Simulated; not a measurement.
# Polarisability and absorbance of two-dimensional PbO (model structure)

Aim: how much light one layer of PbO (model structure) absorbs, and at which energies. The cell was made here by substitution or stacking, whether or not such a phase is known.

Method: DFT, PBE, plane-wave PAW, default files, scalar-relativistic, independent-particle optical response without local fields.

### 1. Set-up

The cell holds 4 atoms: 2 Pb and 2 O. Cell: a = 4.352 Å, b = 3.458 Å, c = 29.225 Å, α = 90.0°, β = 90.0°, γ = 90.0°. All Sn replaced by Pb in a single layer of SnO. Vacuum lies along c. The height across the vacuum is the one that the program set for its solve, not the one typed.

### 2. Relaxation

The structure was built or cut out here, so it is relaxed before any spectrum is computed.

This step: DFT, PBE, plane-wave PAW, default files, scalar-relativistic, relaxation.

File input.yaml:

```yaml
crystal:
  lattice:
    - [4.35171835, 0.0, 0.0]
    - [0.0, 3.45811003, 0.0]
    - [0.0, 0.0, 18.63175157]
  atoms:
    - { symbol: Pb, position: [0.0, 0.0, 0.57279589] }
    - { symbol: Pb, position: [0.5, 0.5, 0.42720411] }
    - { symbol: O, position: [0.276287, 0.5, 0.53413646] }
    - { symbol: O, position: [0.776287, 0.0, 0.46586354] }
  periodic: [true, true, false]
kpoints:
  mp_grid: { grid: [6, 8, 1] }
scf:
  occupations: { method: fermi_dirac, width: 0.05 }
hamiltonian:
  xc: pbe
  pseudopotentials: { kind: paw }
output:
  forces: true
  stress: true
relax:
  f_tol: 0.02
  max_steps: 50
  cell: {}
```

Launch:

```bash
$ dft run input.yaml --threads 4 --pin off --max-ram 8192MiB --backend cpu --events-out ev --progress --plain --runs-dir out
```

Numbers of over 12 decimals in the logs are rounded to 6 here.

The log of the run:

```text
Warning: crystal.periodic: the lattice vector that does not repeat stood 0.000° off the slab's normal, 18.632 Å along it as the deck builds it. The run solves the slab on a vector along the normal, 29.225 Å long, with every atom where it was (on the deck's vector they left 15.92 Å outside them, and the widest stretch free of ions among them is 1.27 Å). A fractional position that the run reports is one of the run's ce [...]
crystal.periodic: the lattice vector that does not repeat stood 0.000° off the slab's normal, 18.632 Å along it as the deck builds it. The run solves the slab on a vector along the normal, 29.225 Å long, with every atom where it was (on the deck's vector they left 15.92 Å outside them, and the widest stretch free of ions among them is 1.27 Å). A fractional position that the run reports is one of the run's cell, which [...]
Engine: dft, x86_64-unknown-linux-gnu
Pseudopotentials: kind: paw
Pseudopotential: Pb, paw, valence charge 14, recommended cutoff 420 eV (normal), Pb.paw
Pseudopotential: O, paw, valence charge 6, recommended cutoff 420 eV (normal), O.paw
Functional definition: PBE
  parameter kappa = 0.804
  parameter beta = 0.066725
  exchange = pbe_x(kappa = kappa, mu = beta*pi^2/3)
  correlation = pbe_c(beta = beta)
Crystal: 4 atoms, lattice volume = 439.803 Å³
Basis set: ecut = 420 eV, 8621 PW (Γ), exchange–correlation on 60×48×400 points (8 copies of the dense FFT grid, shifted against one another)
Bands: 24, of which v1, the nominal top of the filled ones, is band 20 counted from 1 (19 counted from 0)
Symmetry: 4 space group operations
Space group: Pmn21 (ITA 31), of the structure as read, at distance tolerance 7.6e-5 Å
k-points: 20 of 48 (time reversal used)
Non-local potential: Pb, projectors of the file, l = 0: 2, l = 1: 2, l = 2: 2, l = 3: 2
Non-local potential: O, projectors of the file, l = 0: 2, l = 1: 2, l = 2: 1
PAW form: soft (Blöchl's): semilocal exchange-correlation on the pseudo side does not see the compensation charge
PAW one-centre angular grid: Pb, 590 points (default); XC on 64 Gauss nodes
PAW one-centre angular grid: O, 110 points (default); XC on 64 Gauss nodes
Initial density: superposition of atomic densities (neutral atoms: chi_scale 0, normalization atom), corrected by the library's trained network
Initial wavefunctions: pseudopotential atomic-orbital guess
Functional: x = pbe(κ = 0.804, μ = 0.219515), c = pbe(β = 0.066725)
SCF iter   1: F=—  HF=-24946.786150 eV  |F-HF|=—  |Δ(HF+E_count)|=         —  Δρ=9.10e-4  dr2=3.20e-3  ethr=1.77e-3  ⟨swp⟩=9.6  Hψ=3072  notcnv=0
preconditioner: auto → Resta (q_TF=auto, 1.830 Å⁻¹)  ε∞=1.6  [insulator: Δε(μ)=2.997 eV  Ē_g=14.736 eV  σ=0.050 eV  W_gap=1.00  n_scr=40 (ndim 8)  ℏωp=11.2 eV  f_vac=0.773  D(μ)=0.00/eV (n_scr^D=0)  ε∞_Penn≈1.6  vacuum switching on, ρ_ref=1.6e-2 e/Å³]
SCF iter   2: F=—  HF=-24946.789873 eV  |F-HF|=—  |Δ(HF+E_count)|=   3.72e-3  Δρ=7.19e-4  dr2=2.45e-3  ethr=8.01e-6  ⟨swp⟩=3.5  Hψ=1537  notcnv=0
SCF iter   3: F=—  HF=-24946.789917 eV  |F-HF|=—  |Δ(HF+E_count)|=   4.42e-5  Δρ=3.33e-4  dr2=4.28e-4  ethr=6.11e-6  ⟨swp⟩=2.6  Hψ=841  notcnv=0
SCF iter   4: F=—  HF=-24946.790207 eV  |F-HF|=—  |Δ(HF+E_count)|=   2.89e-4  Δρ=1.60e-4  dr2=9.99e-5  ethr=1.07e-6  ⟨swp⟩=2.2  Hψ=672  notcnv=0
SCF iter   5: F=—  HF=-24946.790205 eV  |F-HF|=—  |Δ(HF+E_count)|=   1.45e-6  Δρ=5.06e-5  dr2=1.36e-5  ethr=2.50e-7  ⟨swp⟩=2.8  Hψ=944  notcnv=0
SCF iter   6: F=—  HF=-24946.790211 eV  |F-HF|=—  |Δ(HF+E_count)|=   5.27e-6  Δρ=4.78e-6  dr2=1.32e-7  ethr=3.41e-8  ⟨swp⟩=2.6  Hψ=762  notcnv=0
SCF iter   7: F=-24946.790211 eV  HF=-24946.790211 eV  |F-HF|=1.74e-8  |Δ(HF+E_count)|=   1.21e-7  Δρ=1.72e-6  dr2=1.01e-8  ethr=2.50e-10  ⟨swp⟩=7.0  Hψ=2533  notcnv=0
SCF 1 converged in 7 iterations: F = -24946.790211 eV  dr2 = 1.01e-8
  greatest PAW one-centre occupation: 0.981 electrons in one spin orbital (limit 2), on the Pb atom at site 1 (counted from 0), in its partial waves of l = 2
relax step   1: F+E_penalty+E_count = -24946.79021067 eV  Δ(F+E_penalty+E_count) = +0.000e0 eV  max|allowed force component| = 2.636e-1 eV/Å  Δτ_max = 0.0000 Å  P = +2.004 N/m  Ω = 439.803 Å³  fix = [c, alpha, beta]  reactions: c +0.000 N/m  (7 SCF iters, dr2 threshold 1.00e-7 eV, accepted)
Crystal: 4 atoms, lattice volume = 450.946 Å³
Basis set: ecut = 420 eV, 8785 PW (Γ), exchange–correlation on 60×48×400 points (8 copies of the dense FFT grid, shifted against one another)
Initial density: handed on by an earlier stage of this run
Initial wavefunctions: those handed on with the density
iter 1 solved again at ethr=1.21e-4 eV; its pass at ethr=3.10e-3 eV (dr2=4.86e-2 eV) is discarded
SCF iter   1: F=—  HF=-24946.863932 eV  |F-HF|=—  |Δ(HF+E_count)|=         —  Δρ=3.34e-3  dr2=4.82e-2  ethr=1.21e-4  ⟨swp⟩=2.0  Hψ=3632  notcnv=0
preconditioner: auto → Resta (q_TF=auto, 1.822 Å⁻¹)  ε∞=1.6  [insulator: Δε(μ)=2.811 eV  Ē_g=14.623 eV  σ=0.050 eV  W_gap=1.00  n_scr=44 (ndim 8)  ℏωp=11.1 eV  f_vac=0.772  D(μ)=0.00/eV (n_scr^D=0)  ε∞_Penn≈1.6  vacuum switching on, ρ_ref=1.6e-2 e/Å³]
SCF iter   2: F=—  HF=-24946.855220 eV  |F-HF|=—  |Δ(HF+E_count)|=   8.71e-3  Δρ=2.31e-3  dr2=2.51e-2  ethr=1.21e-4  ⟨swp⟩=3.1  Hψ=996  notcnv=0
SCF iter   3: F=—  HF=-24946.851405 eV  |F-HF|=—  |Δ(HF+E_count)|=   3.82e-3  Δρ=1.22e-3  dr2=5.77e-3  ethr=6.27e-5  ⟨swp⟩=3.2  Hψ=917  notcnv=0
SCF iter   4: F=—  HF=-24946.850543 eV  |F-HF|=—  |Δ(HF+E_count)|=   8.61e-4  Δρ=5.01e-4  dr2=1.04e-3  ethr=1.44e-5  ⟨swp⟩=2.2  Hψ=751  notcnv=0
SCF iter   5: F=—  HF=-24946.850377 eV  |F-HF|=—  |Δ(HF+E_count)|=   1.66e-4  Δρ=1.19e-4  dr2=5.17e-5  ethr=2.59e-6  ⟨swp⟩=2.3  Hψ=807  notcnv=0
SCF iter   6: F=—  HF=-24946.850334 eV  |F-HF|=—  |Δ(HF+E_count)|=   4.31e-5  Δρ=1.53e-5  dr2=7.29e-7  ethr=1.29e-7  ⟨swp⟩=2.5  Hψ=830  notcnv=0
SCF iter   7: F=-24946.850334 eV  HF=-24946.850335 eV  |F-HF|=1.25e-7  |Δ(HF+E_count)|=   3.27e-7  Δρ=6.40e-6  dr2=1.82e-7  ethr=1.00e-9  ⟨swp⟩=6.9  Hψ=2460  notcnv=0
SCF 2 converged in 7 iterations: F = -24946.850334 eV  dr2 = 1.82e-7
relax step   2: F+E_penalty+E_count = -24946.85033446 eV  Δ(F+E_penalty+E_count) = -6.012e-2 eV  max|allowed force component| = 1.350e-1 eV/Å  Δτ_max = 0.0631 Å  P = +0.319 N/m  Ω = 450.946 Å³  energy of the carried Pulay correction = -3.915e-3 eV  fix = [c, alpha, beta]  reactions: c +0.000 N/m  (7 SCF iters, dr2 threshold 4.00e-7 eV, accepted)
Crystal: 4 atoms, lattice volume = 451.347 Å³
Basis set: ecut = 420 eV, 8797 PW (Γ), exchange–correlation on 60×48×400 points (8 copies of the dense FFT grid, shifted against one another)
[...]
[... from here on, the SCF cycles and remarks between the steps are left out ...]
relax step   4: F+E_penalty+E_count = -24946.87316729 eV  Δ(F+E_penalty+E_count) = -1.130e-2 eV  max|allowed force component| = 1.027e-1 eV/Å  Δτ_max = 0.0322 Å  P = -0.816 N/m  Ω = 447.007 Å³  energy of the carried Pulay correction = -2.542e-3 eV  fix = [c, alpha, beta]  reactions: c +0.000 N/m  (6 SCF iters, dr2 threshold 4.00e-7 eV, accepted)
relax step   5: F+E_penalty+E_count = -24946.91559283 eV  Δ(F+E_penalty+E_count) = -4.243e-2 eV  max|allowed force component| = 2.088e-2 eV/Å  Δτ_max = 0.0533 Å  P = -0.223 N/m  Ω = 424.074 Å³  energy of the carried Pulay correction = +5.698e-3 eV  fix = [c, alpha, beta]  reactions: c +0.000 N/m  (7 SCF iters, dr2 threshold 4.00e-7 eV, accepted)
relax step   6: F+E_penalty+E_count = -24946.94061798 eV  Δ(F+E_penalty+E_count) = -2.503e-2 eV  max|allowed force component| = 1.265e-1 eV/Å  Δτ_max = 0.0626 Å  P = +0.310 N/m  Ω = 402.614 Å³  energy of the carried Pulay correction = +1.382e-2 eV  fix = [c, alpha, beta]  reactions: c +0.000 N/m  (8 SCF iters, dr2 threshold 4.00e-7 eV, accepted)
relax step   7: F+E_penalty+E_count = -24946.94699845 eV  Δ(F+E_penalty+E_count) = -6.380e-3 eV  max|allowed force component| = 2.325e-2 eV/Å  Δτ_max = 0.0266 Å  P = -0.128 N/m  Ω = 399.576 Å³  energy of the carried Pulay correction = +1.500e-2 eV  fix = [c, alpha, beta]  reactions: c +0.000 N/m  (7 SCF iters, dr2 threshold 4.00e-7 eV, accepted)
relax step   8: F+E_penalty+E_count = -24946.94849181 eV  Δ(F+E_penalty+E_count) = -1.493e-3 eV  max|allowed force component| = 1.773e-3 eV/Å  Δτ_max = 0.0086 Å  P = -0.001 N/m  Ω = 396.796 Å³  energy of the carried Pulay correction = +1.609e-2 eV  fix = [c, alpha, beta]  reactions: c +0.000 N/m  (6 SCF iters, dr2 threshold 3.38e-8 eV, accepted)
relax step   9: F+E_penalty+E_count = -24946.94496263 eV  Δ(F+E_penalty+E_count) = +3.529e-3 eV  max|allowed force component| = 2.187e-3 eV/Å  Δτ_max = 0.0000 Å  P = -0.058 N/m  Ω = 396.796 Å³  fix = [c, alpha, beta]  reactions: c +0.000 N/m  stress off target by 1.62e-1 N/m on what of the cell is left free  SCF on the basis re-selected at this cell (its energy is not comparable with the rows above)  (8 SCF iters)
relax step  10: F+E_penalty+E_count = -24946.94705163 eV  Δ(F+E_penalty+E_count) = -2.089e-3 eV  max|allowed force component| = 1.583e-3 eV/Å  Δτ_max = 0.0131 Å  P = -0.002 N/m  Ω = 393.661 Å³  energy of the carried Pulay correction = +1.308e-3 eV  fix = [c, alpha, beta]  reactions: c +0.000 N/m  (6 SCF iters, dr2 threshold 4.06e-8 eV, accepted)
relax step  11: F+E_penalty+E_count = -24946.94589693 eV  Δ(F+E_penalty+E_count) = +1.155e-3 eV  max|allowed force component| = 1.584e-3 eV/Å  Δτ_max = 0.0000 Å  P = -0.018 N/m  Ω = 393.661 Å³  fix = [c, alpha, beta]  reactions: c +0.000 N/m  stress off target by 5.79e-2 N/m on what of the cell is left free  SCF on the basis re-selected at this cell (its energy is not comparable with the rows above)  (7 SCF iters)
relax step  12: F+E_penalty+E_count = -24946.94624515 eV  Δ(F+E_penalty+E_count) = -3.482e-4 eV  max|allowed force component| = 5.180e-4 eV/Å  Δτ_max = 0.0024 Å  P = -0.007 N/m  Ω = 393.009 Å³  energy of the carried Pulay correction = +2.748e-4 eV  fix = [c, alpha, beta]  reactions: c +0.000 N/m  (6 SCF iters, dr2 threshold 5.18e-9 eV, accepted)
iter 1 solved again at ethr=7.82e-7 eV; its pass at ethr=3.10e-3 eV (dr2=3.13e-4 eV) is discarded
SCF iter   1: F=—  HF=-24946.946085 eV  |F-HF|=—  |Δ(HF+E_count)|=         —  Δρ=7.73e-6  dr2=6.47e-8  ethr=7.82e-7  ⟨swp⟩=5.0  Hψ=5109  notcnv=0
eigensolver tolerance schedule: the retry pair's looser diagonalisation over-reported the residual by 4830.13 of it (diagonalisation noise at an unbounded share of the residual, at the tolerance the schedule requests for it); recorded, not acted on — ethr = c·dr2/N_el stays at c = 1.0e-1
SCF iter   2: F=—  HF=-24946.945966 eV  |F-HF|=—  |Δ(HF+E_count)|=   1.19e-4  Δρ=5.96e-6  dr2=1.29e-7  ethr=1.62e-10  ⟨swp⟩=5.8  Hψ=1841  notcnv=0
SCF iter   3: F=—  HF=-24946.945966 eV  |F-HF|=—  |Δ(HF+E_count)|=   1.35e-8  Δρ=2.52e-6  dr2=4.29e-9  ethr=1.62e-10  ⟨swp⟩=2.6  Hψ=786  notcnv=0
SCF iter   4: F=—  HF=-24946.945966 eV  |F-HF|=—  |Δ(HF+E_count)|=   1.24e-8  Δρ=6.25e-7  dr2=6.97e-10  ethr=1.07e-11  ⟨swp⟩=3.0  Hψ=999  notcnv=0
SCF iter   5: F=—  HF=-24946.945966 eV  |F-HF|=—  |Δ(HF+E_count)|=  4.95e-10  Δρ=2.39e-7  dr2=2.94e-10  ethr=1.74e-12  ⟨swp⟩=3.3  Hψ=1153  notcnv=0
SCF iter   6: F=—  HF=-24946.945966 eV  |F-HF|=—  |Δ(HF+E_count)|=  9.46e-11  Δρ=9.92e-8  dr2=3.62e-11  ethr=1.00e-12  ⟨swp⟩=2.1  Hψ=584  notcnv=0
SCF iter   7: F=-24946.945966 eV  HF=-24946.945966 eV  |F-HF|=3.64e-11  |Δ(HF+E_count)|=  2.18e-11  Δρ=2.80e-8  dr2=2.50e-12  ethr=1.00e-12  ⟨swp⟩=9.5  Hψ=3158  notcnv=0
SCF 13 converged in 7 iterations: F = -24946.945966 eV  dr2 = 2.50e-12
relax step  13: F+E_penalty+E_count = -24946.94596606 eV  Δ(F+E_penalty+E_count) = +2.791e-4 eV  max|allowed force component| = 5.262e-4 eV/Å  Δτ_max = 0.0000 Å  P = -0.009 N/m  Ω = 393.009 Å³  fix = [c, alpha, beta]  reactions: c +0.000 N/m  stress off target by 2.22e-2 N/m on what of the cell is left free  SCF on the basis re-selected at this cell (its energy is not comparable with the rows above)  (7 SCF iters)
basis re-selected at this cell: Δ(F+E_penalty+E_count) = +2.791e-4 eV, ΔP = -0.002 N/m vs the last step (what re-selecting the basis moved, of the pressure what is left beyond the Pulay correction that the steps carried, after the strain that the cell walked since its last selection, with what the two solves' SCF thresholds leave and, on support functions, any second-order correction that the steps lacked; it is no m [...]
SCF converged after 7 iterations
Free energy (F): -24946.945966 eV
Harris-Foulkes:  -24946.945966 eV  (|F-HF|=3.64e-11)
Internal energy: -24946.945966 eV  (E = F + TS)
E sigma→0 (E₀):  -24946.945966 eV
Fermi energy:    -3.498310 eV
--- Per-component energies (eV) ---
  E_band       = -606.046997
  E_kinetic    = 923.600613
  E_local      = -65056.605065  (includes V_loc(G=0)·N_el)
  E_nonlocal   = 797.352676
  E_hartree    = 31960.160191
  E_xc         = -588.365018
  E_vxc        = -451.963249  (∫ρ·V_xc dr)
  E_paw        = -21126.089842  (= ΣΔE_a)
  E_vpaw       = -738.757163  (= ΣTr[D̂ρ^β])
  E_aug_tail   = 0.004824  (compensation charges beyond the density's cutoff)
  E_ewald      = 28142.995655
  E_smearing   = -0.000000  (= −TS)
  E_closure    = -0.000000  (closes the sum)
  Σ components = -24946.945966   (vs F -24946.945966, Δ=0.00e0)
--- Forces (eV/Å), atoms counted from 1 ---
  atom   1  Pb    -0.00052616    -0.00000000     0.00016414
  atom   2  Pb    -0.00052616    -0.00000000    -0.00016414
  atom   3  O      0.00052630     0.00000000    -0.00012483
  atom   4  O      0.00052630     0.00000000     0.00012483
  max |Σ_I F_I| component: 2.83e-7 eV/Å
--- 2D stress c σ (N/m, compression-positive) ---
       -0.022242      -0.000000      -0.000000
       -0.000000       0.004890       0.000000
        0.000000       0.000000       0.000000
  P = ½ c Tr σ = -0.0087 N/m
--- Relaxed structure (10 steps of the walk, 10 accepted, 3 SCFs on fresh bases) ---
  F+E_penalty+E_count = -24946.94596606 eV   max|allowed force component| = 5.262e-4 eV/Å   (the final SCF, on the basis selected at the relaxed cell)
  cell:  # Å, volume = 393.0085 Å³
    - [3.753748, 0.0, 0.0]
    - [0.0, 3.582437, 0.0]
    - [0.0, 0.0, 29.225260]
  atoms:
    - { symbol: Pb, position: [-0.051651, 0.0, 0.365554] }
    - { symbol: Pb, position: [0.448349, 0.500000, 0.271968] }
    - { symbol: O, position: [0.327938, 0.500000, 0.347232] }
    - { symbol: O, position: [0.827938, 0.0, 0.290290] }
```

Wall time 47 s (4 threads of AMD EPYC 7R43, shared host); peak memory 0.81 GiB; 2.6 min of CPU time.

With the open boundary the program solves in a cell lengthened to 29.2 Å along the normal; volumes below are of that cell.

Relaxation path:

| step | energy less that of the first step (eV) | largest force component (eV/Å) | volume (Å³) |
| --- | --- | --- | --- |
| 1 | 0.0000 | 0.2636 | 439.80 |
| 2 | -0.0601 | 0.1350 | 450.95 |
| 3 | -0.0717 | 0.1928 | 451.35 |
| 4 | -0.0830 | 0.1027 | 447.01 |
| 5 | -0.1254 | 0.0209 | 424.07 |
| 6 | -0.1504 | 0.1265 | 402.61 |
| 7 | -0.1568 | 0.0233 | 399.58 |
| 8 | -0.1583 | 0.0018 | 396.80 |
| 9* | -0.1548 | 0.0022 | 396.80 |
| 10 | -0.1568 | 0.0016 | 393.66 |
| 11* | -0.1557 | 0.0016 | 393.66 |
| 12 | -0.1560 | 0.0005 | 393.01 |
| 13* | -0.1558 | 0.0005 | 393.01 |

Relaxation steps marked * repeat the geometry before them on a plane-wave basis chosen anew for their cell, so energy and pressure can jump there.

Forces are held to the 4 operations that the run works with; a distortion that breaks them can't arise in this run.

| cell as run | before | after | change |
| --- | --- | --- | --- |
| a (Å) | 4.352 | 3.754 | -13.7 % |
| b (Å) | 3.458 | 3.582 | +3.6 % |

The atoms that moved most (Å, along periodic axes as changes of fractional coordinates times the final cell, across vacuum about the mean position):

| atom | dx | dy | dz | length |
| --- | --- | --- | --- | --- |
| O3 | 0.194 | 0.000 | 0.196 | 0.276 |
| O4 | 0.194 | 0.000 | -0.196 | 0.276 |
| Pb1 | -0.194 | 0.000 | 0.011 | 0.194 |
| Pb2 | -0.194 | 0.000 | -0.011 | 0.194 |

The relaxed structure:

```xyz
4
Lattice="3.7537 0.0000 0.0000 0.0000 3.5824 0.0000 0.0000 0.0000 29.2253" Properties=species:S:1:pos:R:3
Pb   -0.1939    0.0000   10.6834
Pb    1.6830    1.7912    7.9483
O     1.2310    1.7912   10.1479
O     3.1079    0.0000    8.4838
```

The relaxation ends with a largest force component of 5.3e-4 eV/Å.

(Part 1 of 2 ends here.)

[Logs are printed without paths, hosts, clocks, repeated set-up lines and the standing remarks that a program may print on its own settings, such as how far it seeks lower states.]

[Hosts, paths, dates, database ids (printed as entryN), source tags and the programs' standing remarks are cut or masked in the printed files.]
